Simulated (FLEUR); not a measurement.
# Magnetic state of MnFeAs from several starts, part 3 of 3

Aim: find out whether MnFeAs carries moments, and which collinear order costs least.

FLEUR MaX-R8.1; LDA (VWN); all-electron FLAPW, Dirac cores, scalar-relativistic bands.

So far, largest spin moment in the muffin-tin sphere (μB): step 2 (run 1 (ferro ++++)) 3.25; step 4 (order 3, typed as ferri +-++) 3.33.

## (7) Spin–orbit coupling, moments along [001]

Level of this step: LDA (VWN); all-electron FLAPW, Dirac cores, scalar-relativistic bands with spin-orbit coupling (FLEUR).

Spin–orbit coupling ties the spins to the lattice and lets orbital moments form.

A new self-consistent run of the start ferri +-++, with the moments along z.

inp.xml

```
<?xml version="1.0" encoding="UTF-8" standalone="no"?>
<fleurInput fleurInputVersion="0.39">
   <comment>
      MnFeAs
   </comment>
   <calculationSetup>
      <cutoffs Kmax="3.69" Gmax="11.1" GmaxXC="11.1" numbands="212"/>
      <scfLoop itmax="90" minDistance="0.00002" maxIterBroyd="15" imix="Anderson" alpha="0.05" precondParam="0.0" spinf="2.0" sdNocoIR="T"/>
      <coreElectrons ctail="T" frcor="F" kcrel="0" coretail_lmax="0"/>
      <xcFunctional name="vwn" relativisticCorrections="F"/>
      <magnetism jspins="2"/>
      <soc l_soc="T" theta="0.0" phi="0.0" spav="F"/>
      <expertModes spex="0" secvar="F"/>
      <geometryOptimization l_f="F" forcealpha="1.0" forcemix="BFGS" epsdisp="0.00001" epsforce="0.00001"/>
      <ldaU l_linMix="F" mixParam="0.05" spinf="1.0"/>
   </calculationSetup>
   <cell>
      <bzIntegration valenceElectrons="92.0" mode="hist" fermiSmearingEnergy="0.00110248">
         <kPointListSelection listName="default-1"/>
         <xi:include xmlns:xi="http://www.w3.org/2001/XInclude" href="kpts.xml"> </xi:include>
      </bzIntegration>
      <xi:include xmlns:xi="http://www.w3.org/2001/XInclude" href="sym.xml"> </xi:include>
      <bulkLattice scale="1.0">
         <bravaisMatrix>
            <row-1>    7.0730559117653398     0.0000000000000000     0.0000000000000000</row-1>
            <row-2>    0.0000000000000000     7.0730559117653398     0.0000000000000000</row-2>
            <row-3>    0.0000000000000000     0.0000000000000000    11.3283411991396186</row-3>
         </bravaisMatrix>
      </bulkLattice>
   </cell>
   <atomSpecies>
      <species name="Manganese 3.502" element="Mn" atomicNumber="25">
         <mtSphere radius="2.38" gridPoints="787" logIncrement="0.015"/>
         <atomicCutoffs lmax="8" lnonsphr="6"/>
         <electronConfig flipSpins="F">
            <coreConfig>(1s1/2) (2s1/2) (2p1/2) (2p3/2)</coreConfig>
            <valenceConfig>(3s1/2) (3p1/2) (3p3/2) (4s1/2) (3d3/2) (3d5/2)</valenceConfig>
            <stateOccupation state="(3d3/2)" spinUp="1.251" spinDown="0.749"/>
            <stateOccupation state="(3d5/2)" spinUp="3.0" spinDown="0.0"/>
         </electronConfig>
         <energyParameters s="4" p="4" d="3" f="4"/>
         <lo type="SCLO" l="0" n="3" eDeriv="0"/>
         <lo type="SCLO" l="1" n="3" eDeriv="0"/>
      </species>
      <species name="Manganese -3.502" element="Mn" atomicNumber="25">
         <mtSphere radius="2.38" gridPoints="787" logIncrement="0.015"/>
         <atomicCutoffs lmax="8" lnonsphr="6"/>
         <electronConfig flipSpins="F">
            <coreConfig>(1s1/2) (2s1/2) (2p1/2) (2p3/2)</coreConfig>
            <valenceConfig>(3s1/2) (3p1/2) (3p3/2) (4s1/2) (3d3/2) (3d5/2)</valenceConfig>
            <stateOccupation state="(3d3/2)" spinUp="0.749" spinDown="1.251"/>
            <stateOccupation state="(3d5/2)" spinUp="0.0" spinDown="3.0"/>
         </electronConfig>
         <energyParameters s="4" p="4" d="3" f="4"/>
         <lo type="SCLO" l="0" n="3" eDeriv="0"/>
         <lo type="SCLO" l="1" n="3" eDeriv="0"/>
      </species>
      <species name="Iron (Fe) 2.801" element="Fe" atomicNumber="26">
         <mtSphere radius="2.22" gridPoints="735" logIncrement="0.017"/>
         <atomicCutoffs lmax="8" lnonsphr="6"/>
         <electronConfig flipSpins="F">
            <coreConfig>(1s1/2) (2s1/2) (2p1/2) (2p3/2)</coreConfig>
            <valenceConfig>(3s1/2) (3p1/2) (3p3/2) (4s1/2) (3d3/2) (3d5/2)</valenceConfig>
            <stateOccupation state="(3d3/2)" spinUp="1.4005" spinDown="0.9995"/>
            <stateOccupation state="(3d5/2)" spinUp="3.0" spinDown="0.6"/>
         </electronConfig>
         <energyParameters s="4" p="4" d="3" f="4"/>
         <lo type="SCLO" l="0" n="3" eDeriv="0"/>
         <lo type="SCLO" l="1" n="3" eDeriv="0"/>
      </species>
      <species name="Arsenic (As)" element="As" atomicNumber="33">
         <mtSphere radius="2.22" gridPoints="735" logIncrement="0.017"/>
         <atomicCutoffs lmax="8" lnonsphr="6"/>
         <electronConfig flipSpins="F">
            <coreConfig>(1s1/2) (2s1/2) (2p1/2) (2p3/2) (3s1/2) (3p1/2) (3p3/2)</coreConfig>
            <valenceConfig>(4s1/2) (3d3/2) (3d5/2) (4p1/2) (4p3/2)</valenceConfig>
            <stateOccupation state="(4p1/2)" spinUp="0.500000" spinDown="0.500000"/>
            <stateOccupation state="(4p3/2)" spinUp="1.000000" spinDown="1.000000"/>
         </electronConfig>
         <energyParameters s="4" p="4" d="3" f="4"/>
      </species>
   </atomSpecies>
   <atomGroups>
      <atomGroup species="Manganese 3.502">
         <relPos label="                   1">.0000000000 1.000/2.000 .3293000000</relPos>
         <force calculate="T" relaxXYZ="TTT"/>
      </atomGroup>
      <atomGroup species="Manganese -3.502">
         <relPos label="                   2">1.000/2.000 .0000000000 -.3293000000</relPos>
         <force calculate="T" relaxXYZ="TTT"/>
      </atomGroup>
      <atomGroup species="Iron (Fe) 2.801">
         <relPos label="                   3">.0000000000 .0000000000 .0000000000</relPos>
         <relPos label="                   4">1.000/2.000 1.000/2.000 .0000000000</relPos>
         <force calculate="T" relaxXYZ="TTT"/>
      </atomGroup>
      <atomGroup species="Arsenic (As)">
         <relPos label="                   5">.0000000000 1.000/2.000 -.2540000000</relPos>
         <force calculate="T" relaxXYZ="TTT"/>
      </atomGroup>
      <atomGroup species="Arsenic (As)">
         <relPos label="                   6">1.000/2.000 .0000000000 .2540000000</relPos>
         <force calculate="T" relaxXYZ="TTT"/>
      </atomGroup>
   </atomGroups>
   <output dos="F" band="F" slice="F">
      <bandDOS minEnergy="-.5*Htr" maxEnergy="0.5*Htr" sigma="0.015" storeEVData="T"/>
      <plotting iplot="0" polar="F">
         <plot TwoD="T" vec1="  1.0  0.0  0.0" vec2="  0.0  1.0  0.0" vec3="  0.0  0.0  1.0" zero="  0.0  0.0  0.0" file="plot"/>
      </plotting>
      <moessbauerParams electricFieldGradient="F" isomerShift="F" coreHyperfine="F" valenceHyperfine="F"/>
   </output>
</fleurInput>
```

crystal.txt

```
MnFeAs
&input film=F cartesian=F /
3.74290000000  0.00000000000  0.00000000000
0.00000000000  3.74290000000  0.00000000000
0.00000000000  0.00000000000  5.99470000000
1.8897261246
1.0 1.0 1.0

6
25 0.00000000000  0.50000000000  0.32930000000 : 3.502
25 0.50000000000  0.00000000000  0.67070000000 : -3.502
26 0.00000000000  0.00000000000  0.00000000000 : 2.801
26 0.50000000000  0.50000000000  0.00000000000 : 2.801
33 0.00000000000  0.50000000000  0.74600000000
33 0.50000000000  0.00000000000  0.25400000000

&soc 0.0000000 0.0000000 /
&kpt div1=8 div2=8 div3=8 gamma=T /
```

Run with:

```
> OMP_NUM_THREADS=1 inpgen -f crystal.txt > inpgen.log  # inp.xml is then edited as shown
> OMP_NUM_THREADS=1 mpirun -n 4 fleur_MPI > fleur.log
```

Log:

```text
[banner, memory and clock lines left out]
Welcome to FLEUR        (www.flapw.de)
      MaX-Release 8.1          (www.max-centre.eu)

 ========== k-point set info ==========
 Selected k-point list: default-1
 k-point list type: mesh
 8 x 8 x 8
 Number of k points: 144

 [... set-up left out ...]
 Iteration:     1   Distance:      28.30731241 me/bohr^3
 Iteration:     2   Distance:      12.31852412 me/bohr^3
 Iteration:     3   Distance:       9.87460535 me/bohr^3
 Iteration:     4   Distance:       7.47052916 me/bohr^3
 Iteration:     5   Distance:       5.63329520 me/bohr^3
 Iteration:     6   Distance:       3.83589325 me/bohr^3
 Iteration:     7   Distance:       3.11300125 me/bohr^3
 Iteration:     8   Distance:       2.70733194 me/bohr^3
 Iteration:     9   Distance:       2.80400419 me/bohr^3
 Iteration:    10   Distance:       2.68479203 me/bohr^3
[... 36 iterations left out ...]
 Iteration:    47   Distance:       0.00011190 me/bohr^3
 Iteration:    48   Distance:       0.00009164 me/bohr^3
 Iteration:    49   Distance:       0.00008095 me/bohr^3
 Iteration:    50   Distance:       0.00006523 me/bohr^3
 Iteration:    51   Distance:       0.00005513 me/bohr^3
 Iteration:    52   Distance:       0.00004298 me/bohr^3
 Iteration:    53   Distance:       0.00003660 me/bohr^3
 Iteration:    54   Distance:       0.00002813 me/bohr^3
 Iteration:    55   Distance:       0.00002415 me/bohr^3
 Iteration:    56   Distance:       0.00000945 me/bohr^3

 ********************************************************************
 Run finished successfully
 Stop message:
   all done
 ********************************************************************

--- out.xml (last complete iteration) ---
<iteration numberForCurrentRun="   56" overallNumber="   56">
         [... left out ...]
         <bandgap value="0.0000000000" units="eV"/>
         <sumValenceSingleParticleEnergies value="-67.7765001934" units="Htr"/>
         <FermiEnergy value="0.3590552286" units="Htr"/>
         [... left out ...]
         <magneticMomentsInMTSpheres units="muBohr">
            <globalMagMoment atomType="1" vec="0.00000   0.00000   3.32653"/>
            <globalMagMoment atomType="2" vec="0.00000   0.00000  -3.22904"/>
            <globalMagMoment atomType="3" vec="0.00000   0.00000   0.78569"/>
            <globalMagMoment atomType="4" vec="0.00000   0.00000  -0.01894"/>
            <globalMagMoment atomType="5" vec="0.00000   0.00000  -0.01269"/>
         </magneticMomentsInMTSpheres>
         <orbitalMomentsInMTSpheres units="muBohr">
            <globalMagMoment atomType="1" vec="0.00000   0.00000   0.02151"/>
            <globalMagMoment atomType="2" vec="0.00000   0.00000  -0.03585"/>
            <globalMagMoment atomType="3" vec="0.00000   0.00000   0.01621"/>
            <globalMagMoment atomType="4" vec="0.00000   0.00000   0.00054"/>
            <globalMagMoment atomType="5" vec="0.00000   0.00000   0.00027"/>
         </orbitalMomentsInMTSpheres>
         [... left out ...]
         <totalEnergy value="    -9370.4104562797" units="Htr">
            <sumOfEigenvalues value="    -5406.4634497214">
               <coreElectrons value="-5338.6869495279"/>
               <valenceElectrons value="-67.7765001934"/>
            </sumOfEigenvalues>
         [... left out ...]
            <freeEnergy value="-9370.4110677297"/>
            <extrapolationTo0K value="-9370.4107620047"/>
         </totalEnergy>
         <densityConvergence units="me/bohr^3">
            <chargeDensity spin="1" distance="0.0000068234"/>
            <chargeDensity spin="2" distance="0.0000057550"/>
            <overallChargeDensity distance="0.0000094501"/>
            <spinDensity distance="0.0000083697"/>
         </densityConvergence>
      </iteration>
```

Run time: 57 min. Hardware: 4 MPI ranks of Arm Neoverse V1, shared host; peak memory 1.5 GiB.

Spin moment in the muffin-tin sphere by atom:

| atom | spin moment in the muffin-tin sphere (μB) |
| --- | --- |
| Mn1 | 3.33 |
| Mn2 | -3.23 |
| Fe3 | 0.79 |
| Fe4 | 0.79 |
| As5 | -0.02 |
| As6 | -0.01 |

This step gave:

```
free energy                                                       : -254981.8748 eV
program's band gap on this mesh (in a metal only a level spacing) : 0 eV
magnetization                                                     : 1.647 μB
final state                                                       : ferrimagnetic
orbital moment along the spin                                     : 0.02151 μB
```

Orbital moment in the sphere, along the spin axis by atom:

| atom | orbital moment in the sphere, along the spin axis (μB) |
| --- | --- |
| Mn1 | 0.0215 |
| Mn2 | -0.0358 |
| Fe3 | 0.0162 |
| Fe4 | 0.0162 |
| As5 | 0.0005 |
| As6 | 0.0003 |

## (8) Outcome

| Property | Result |
| --- | --- |
| lowest state found | ferrimagnetic (typed ferri +-++) |
| largest site spin moment | 3.33 μB |
| next finished state | ferromagnetic, with opposed induced moments, 7.75 meV a seeded atom higher |
| energy gained by spin polarisation | 343 meV a seeded atom |
| orbital moment on the atom of largest spin, along its spin (spin–orbit run) | 0.0215 μB |

In words: The lowest state found is ferrimagnetic, reached from the start ferri +-++, with moments up to 3.33 μB. The next finished state costs 7.8 meV a seeded atom. Forming the largest moments gains far more than ordering them, so they should outlast the ordering temperature. 1 start gave no converged result and is missing from the ranking; where cut off, the energy had nearly settled 9.1 meV a seeded atom over the lowest. On the atom of largest spin the orbital moment is almost quenched. Only 4 starts were tried; other patterns of signs, canted and longer-period orders were not. With 4 seeded atoms in the first cell, sign patterns within that cell may remain untried.

[Logs and program files are shortened in this print: banners, set-up blocks, solver, clock and traceback lines can be left out without a mark of their own.]

[Logs are printed without paths, hosts, clocks, repeated set-up lines and the standing remarks that a program may print on its own settings, such as how far it seeks lower states.]

[Hosts, paths, dates, database ids (printed as entryN), source tags and the programs' standing remarks are cut or masked in the printed files.]

[Where a cell is said to come from a database of computed structures, the database is the Materials Project.]
